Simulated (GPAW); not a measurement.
**Magnetic state of KMnAs from several starts**

A self-consistent run ends on one state, which hangs on the start. Several orders of KMnAs are started in GPAW and their energies compared.

Method: PBE; plane waves with GPAW's PAW setups, scalar-relativistic, in GPAW 26.7.0.

### Step 1. Starting point

Symmetry: P4/nmm, No. 129, tetragonal system. Conventional cell: a = 4.372 Å, b = 4.372 Å, c = 7.975 Å, α = 90.00°, β = 90.00°, γ = 90.00°. Nearest to K lie 6 As at 3.40 to 4.13 Å and 4 Mn at 3.53 Å and 4 K at 3.94 Å. Mn has 4 As at 2.58 Å and 4 Mn at 3.09 Å and 4 K at 3.53 Å nearest. Nearest to As lie 4 Mn at 2.58 Å and 6 K at 3.40 to 4.13 Å and 4 As at 4.12 Å. Farther neighbours are not listed.

As a file:

```
K Mn As
1.0
     4.37187    0.00000    0.00000
     0.00000    4.37187    0.00000
     0.00000    0.00000    7.97463
K Mn As
2 2 2
Cartesian
  2.1859 0.0000 5.2063
  0.0000 2.1859 2.7683
  2.1859 2.1859 0.0000
  0.0000 0.0000 0.0000
  2.1859 0.0000 1.3615
  0.0000 2.1859 6.6131
```

The cell comes from a database of computed structures and need not be the stable phase.

### Step 2. Order 1, typed as ferro ++

The parallel start comes first: it fits the smallest cell, keeps the most symmetry and shows whether parallel moments form.

order1.py reads:

```python
import json
import numpy as np
from ase import Atoms
from ase.parallel import paropen, parprint
from gpaw import GPAW

atoms = Atoms(['K', 'K', 'Mn', 'Mn', 'As', 'As'],
    cell=[[4.371867, 0.0, 0.0],
         [0.0, 4.371867, 0.0],
         [0.0, 0.0, 7.974631]],
    scaled_positions=[[0.5, 0.0, 0.652858],
         [0.0, 0.5, 0.347142],
         [0.5, 0.5, 0.0],
         [0.0, 0.0, 0.0],
         [0.5, 0.0, 0.170735],
         [0.0, 0.5, 0.829265]],
    pbc=True,
    magmoms=[0.0, 0.0, 3.5, 3.5, 0.0, 0.0])
atoms.calc = GPAW(mode={'name': 'pw', 'ecut': 550},
    xc='PBE',
    kpts={'size': (8, 8, 4), 'gamma': True},
    occupations={'name': 'fermi-dirac', 'width': 0.05},
    convergence={'density': 1e-05, 'energy': 1e-05},
    maxiter=200,
    symmetry={'tolerance': 1e-4},
    txt='order1.txt')
e = atoms.get_potential_energy(force_consistent=True)
res = {'free_energy': e, 'energy_sigma0': atoms.get_potential_energy(), 'fermi_energy': atoms.calc.get_fermi_level()}
res['moments'] = atoms.get_magnetic_moments().tolist()
res['total'] = atoms.get_magnetic_moment()
parprint('site moments (muB):', np.round(res['moments'], 3))
parprint(f"total moment: {res['total']:.3f} muB")
parprint(f'free energy: {e:.6f} eV')
atoms.calc.write('order1.gpw')
n = atoms.calc.get_pseudo_density()
up, down = (atoms.calc.get_pseudo_density(spin=i) for i in (0, 1))
np.savez('grids.npz', density=n, spin=up - down)
with paropen('results.json', 'w') as f:
    json.dump(res, f)
```

The run is started by

```console
$ OMP_NUM_THREADS=1 mpirun -n 4 gpaw python order1.py > order1.log
```

Then come: order 2, typed as antiferro +-; run 3 (antiferro q=(0,1/2,0) +-+-); start 4: antiferro q=(1/2,1/2,0) +-+-; run 5 (no spin polarisation); the states side by side. Settings of the main run: cutoff 550 eV, 8×8×4 k-mesh, fermi-dirac occupations, smearing width 0.05 eV, mesh matched on, collinear spin, starting moments 0 0 3.5 -3.5 0 0 μB.

What does the calculation give for the largest site moment and next state?

Opposed moments of equal size cancel, so the cell has no net moment. Symmetry leaves 3 kinds of site among the 6 atoms, and equivalent atoms carry values of equal size. The lowest state found is antiferromagnetic, reached from the start antiferro +-, with moments up to 3.66 μB.

| Property | Result |
| --- | --- |
| lowest state found | antiferromagnetic (started as antiferro +-) |
| largest site moment | 3.66 μB |
| next state | antiferromagnetic, 137 meV a seeded atom higher |
| energy gained by spin polarisation | 1289 meV a seeded atom |

The next state costs 137 meV a seeded atom. This is the lowest of 5 finished starts, no proof of the ground state.

Wall times in the study that this comes from, which may hold more runs than are used here (GPAW, whole script, PBE, KMnAs, cutoff 550 eV), all on 4 MPI ranks of Arm Neoverse V1, shared host:

| atoms | k-mesh | runs | wall time |
| --- | --- | --- | --- |
| 6 | 8×8×4 | 3 | 61 s to 1.9 min each |
| 12 | 8×4×4 | 1 | 7.7 min |
| 12 | 4×8×4 | 1 | 11 min |

[Logs and program files are shortened in this print: banners, set-up blocks, solver, clock and traceback lines can be left out without a mark of their own.]

[Logs are printed without paths, hosts, clocks, repeated set-up lines and the standing remarks that a program may print on its own settings, such as how far it seeks lower states.]

[Hosts, paths, dates, database ids (printed as entryN), source tags and the programs' standing remarks are cut or masked in the printed files.]

[Where a cell is said to come from a database of computed structures, the database is the Materials Project.]
